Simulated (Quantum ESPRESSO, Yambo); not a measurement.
SiC (F-43m), treated twice.

```
Si C
1.0
     0.00000    2.17900    2.17900
     2.17900    0.00000    2.17900
     2.17900    2.17900    0.00000
Si C
1 1
Direct
  0.00000 0.00000 0.00000
  0.25000 0.25000 0.25000
```

The cell and positions come from the Crystallography Open Database and are kept as given unless a step says otherwise.

The first (Yambo, G0W0 on PBE, norm-conserving files, 4×4×4 mesh, 50 bands, screening to 129.3 eV, Godby-Needs plasmon pole) moved the gap on the mesh from 1.36 eV to 1.97 eV.

Q: What gap does the second give (Yambo, evGW0 on PBE, norm-conserving files, 4×4×4 mesh, 50 bands, screening to 129.3 eV, Godby-Needs plasmon pole, carried to self-consistency)?

2.05 eV, that is +0.08 eV from the first. Updating the levels in G widens the gap a little.

The 4×4×4 mesh is coarse for this cell, which bears on the long-range parts of exchange and screening.

Measured cost of this study's runs, whether or not they are used above (PBE, SiC, 2 atoms, cutoff 74 Ry), all on 4 MPI ranks of Arm Neoverse V1, shared host:

| program | run | k-mesh | bands | wall time |
| --- | --- | --- | --- | --- |
| Quantum ESPRESSO's pw.x | SCF | 8×8×8 | – | 2 s |
| Quantum ESPRESSO's pw.x | states at fixed density | 4×4×4 | 50 | 1.4 s |

Each time is that of one step. Some steps read the files of earlier runs, which need not all be listed here.

[Paths, hosts, dates, memory and timing lines, banners, echoed tables and standing remarks are left out of the program output.]

[Logs are printed without paths, hosts, clocks, repeated set-up lines and the standing remarks that a program may print on its own settings, such as how far it seeks lower states.]

[Runs of the session that timed out or met a known fault of the program may be left out.]

[Hosts, paths, dates, database ids (printed as entryN), source tags and the programs' standing remarks are cut or masked in the printed files.]

[This study's Quantum ESPRESSO runs used version 7.5.]
